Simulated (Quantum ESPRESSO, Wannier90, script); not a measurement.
# CrWN2: a test of exchange couplings that could not be completed, part 2 of 2

Aim: exchange couplings of CrWN2 from a Wannier model, and a test of them on the energies of other orders.

Quantum ESPRESSO, Wannier90 and TB2J; PBE, plane waves, collinear spins.

So far. Step 2 (Collinear state): The run ends ferromagnetic, in the typed pattern.

### Step 8. Order ferro +

Level of this step: PBE plane-wave DFT, collinear spins, PseudoDojo norm-conserving scalar-relativistic potentials (Quantum ESPRESSO).

order.in reads:

```
&control
  calculation = 'scf', prefix = 'w', outdir = './tmp', pseudo_dir = './pseudo'
/
&system
  ibrav = 0, nat = 4, ntyp = 3
  ecutwfc = 71
  occupations = 'smearing', smearing = 'fd', degauss = 0.003675
  nspin = 2
  starting_magnetization(1) = 0.321
/
&electrons
  conv_thr = 1e-07, mixing_beta = 0.25, mixing_mode = 'local-TF', electron_maxstep = 100
/
CELL_PARAMETERS angstrom
 1.42845686 0.82471995 5.32954696
 -1.42845686 0.82471995 5.32954696
 0.00000000 -1.64943990 5.32954696
ATOMIC_SPECIES
 Cr 1.0 Cr.upf
 W 1.0 W.upf
 N 1.0 N.upf
ATOMIC_POSITIONS crystal
 Cr 0.83209400 0.83209400 0.83209400
 W 0.99838800 0.99838800 0.99838800
 N 0.41695100 0.41695100 0.41695100
 N 0.24736800 0.24736800 0.24736800
K_POINTS automatic
 12 12 12 0 0 0
```

The run is started by

```
$ OMP_NUM_THREADS=1 mpirun -n 4 pw.x -nk 4 -in order.in > order.out
```

What it wrote:

```text
[excerpt: banner, timings and solver notes left out]
[banner, memory and clock lines left out]
     bravais-lattice index     =            0
     lattice parameter (alat)  =      10.5427  a.u.
     unit-cell volume          =     254.2212 (a.u.)^3
     number of atoms/cell      =            4
     number of atomic types    =            3
     number of electrons       =        38.00
[...]
xc contribution           =     -72.10220429 Ry
     ewald contribution        =    -291.28796809 Ry
     total magnetization       =     2.57 Bohr mag/cell
     absolute magnetization    =     2.64 Bohr mag/cell
     convergence has been achieved in  15 iterations
     XML data file, charge density, pseudopotentials, collected wavefunctions
                                        0.00s GPU  (    6035 calls)
                                        0.00s GPU  (    6035 calls)
[key lines of the parts left out:]
!    total energy              =    -371.29195463 Ry
the Fermi energy is    20.7021 ev
```

It took 5.9 min on 4 MPI ranks of Arm Neoverse V2, shared host; 24 min of CPU time.

The run ends ferromagnetic, with a largest moment of 2.11 μB and 0.002 eV an atom from the first run.

### Step 9. Order antiferro q=(0,1/2,1/2) +−

order.in reads:

```
&control
  calculation = 'scf', prefix = 'w', outdir = './tmp', pseudo_dir = './pseudo'
/
&system
  ibrav = 0, nat = 8, ntyp = 4
  ecutwfc = 71
  occupations = 'smearing', smearing = 'fd', degauss = 0.003675
  nspin = 2
  starting_magnetization(1) = 0.321
  starting_magnetization(2) = -0.321
/
&electrons
  conv_thr = 1e-07, mixing_beta = 0.25, mixing_mode = 'local-TF', electron_maxstep = 100
/
CELL_PARAMETERS angstrom
 1.42845686 0.82471995 5.32954696
 -2.85691371 1.64943990 10.65909392
 -1.42845686 -0.82471995 10.65909392
ATOMIC_SPECIES
 Cr1 1.0 Cr.upf
 Cr2 1.0 Cr.upf
 W 1.0 W.upf
 N 1.0 N.upf
ATOMIC_POSITIONS crystal
 Cr1 0.83209400 0.00000000 0.83209400
 Cr2 0.83209400 0.50000000 0.83209400
 W 0.99838800 0.00000000 0.99838800
 W 0.99838800 0.50000000 0.99838800
 N 0.41695100 0.00000000 0.41695100
 N 0.41695100 0.50000000 0.41695100
 N 0.24736800 0.00000000 0.24736800
 N 0.24736800 0.50000000 0.24736800
K_POINTS automatic
 12 12 12 0 0 0
```

What it wrote:

```text
[excerpt: banner, timings and solver notes left out]
[banner, memory and clock lines left out]
     bravais-lattice index     =            0
     lattice parameter (alat)  =      10.5427  a.u.
     unit-cell volume          =     508.4424 (a.u.)^3
     number of atoms/cell      =            8
     number of atomic types    =            4
     number of electrons       =        76.00
     number of Kohn-Sham states=           46
     kinetic-energy cutoff     =      71.0000  Ry
[...]
estimated scf accuracy    <       0.08033795 Ry
     total magnetization       =     0.00 Bohr mag/cell
     absolute magnetization    =     6.52 Bohr mag/cell
     iteration #  4     ecut=    71.00 Ry     beta= 0.25
     c_bands:  1 eigenvalues not converged
     c_bands:  1 eigenvalues not converged
     c_bands:  1 eigenvalues not converged
     c_bands:  1 eigenvalues not converged
     c_bands:  2 eigenvalues not converged
     c_bands:  1 eigenvalues not converged
     c_bands:  1 eigenvalues not converged
     c_bands:  2 eigenvalues not converged
[key lines of the parts left out:]
total energy              =    -742.55824308 Ry
```

It took 35 min on 4 MPI ranks.

The run was cut off at its time limit.

### Step 10. Order antiferro q=(0,0,1/2) +−

order.in reads:

```
&control
  calculation = 'scf', prefix = 'w', outdir = './tmp', pseudo_dir = './pseudo'
/
&system
  ibrav = 0, nat = 8, ntyp = 4
  ecutwfc = 71
  occupations = 'smearing', smearing = 'fd', degauss = 0.003675
  nspin = 2
  starting_magnetization(1) = 0.321
  starting_magnetization(2) = -0.321
/
&electrons
  conv_thr = 1e-07, mixing_beta = 0.25, mixing_mode = 'local-TF', electron_maxstep = 100
/
CELL_PARAMETERS angstrom
 1.42845686 0.82471995 5.32954696
 -1.42845686 0.82471995 5.32954696
 0.00000000 -3.29887980 10.65909392
ATOMIC_SPECIES
 Cr1 1.0 Cr.upf
 Cr2 1.0 Cr.upf
 W 1.0 W.upf
 N 1.0 N.upf
ATOMIC_POSITIONS crystal
 Cr1 0.83209400 0.83209400 0.41604700
 Cr2 0.83209400 0.83209400 0.91604700
 W 0.99838800 0.99838800 0.49919400
 W 0.99838800 0.99838800 0.99919400
 N 0.41695100 0.41695100 0.20847550
 N 0.41695100 0.41695100 0.70847550
 N 0.24736800 0.24736800 0.12368400
 N 0.24736800 0.24736800 0.62368400
K_POINTS automatic
 12 12 6 0 0 0
```

What it wrote:

```text
[excerpt: banner, timings and solver notes left out]
[banner, memory and clock lines left out]
     bravais-lattice index     =            0
     lattice parameter (alat)  =      10.5427  a.u.
     unit-cell volume          =     508.4424 (a.u.)^3
     number of atoms/cell      =            8
     number of atomic types    =            4
     number of electrons       =        76.00
     number of Kohn-Sham states=           46
     kinetic-energy cutoff     =      71.0000  Ry
[...]
total energy              =    -742.61671031 Ry
     estimated scf accuracy    <       0.00097743 Ry
     total magnetization       =     0.00 Bohr mag/cell
     absolute magnetization    =     5.76 Bohr mag/cell
     iteration #  9     ecut=    71.00 Ry     beta= 0.25
     total energy              =    -742.61694357 Ry
     estimated scf accuracy    <       0.00015470 Ry
     total magnetization       =     0.00 Bohr mag/cell
     absolute magnetization    =     5.71 Bohr mag/cell
     iteration # 10     ecut=    71.00 Ry     beta= 0.25
     iteration # 10     ecut=    71.00 Ry     beta= 0.25
```

Run time: 21 min. Hardware: 4 MPI ranks.

The run was cut off at its time limit.

### Step 11. Summary of results

| Property | Result |
| --- | --- |
| test of the couplings | not completed |

Fewer than two orders converged with their typed signs and full moments, so there is no difference of energies to predict.

[Logs and program files are shortened in this print: banners, set-up blocks, solver, clock and traceback lines can be left out without a mark of their own.]

[Logs are printed without paths, hosts, clocks, repeated set-up lines and the standing remarks that a program may print on its own settings, such as how far it seeks lower states.]

[Hosts, paths, dates, database ids (printed as entryN), source tags and the programs' standing remarks are cut or masked in the printed files.]

[Where a cell is said to come from a database of computed structures, the database is the Materials Project.]

[Lattice constants of own cells that a recipe calls measured were typed without a cited source.]

[This study's Quantum ESPRESSO runs used version 7.5.]
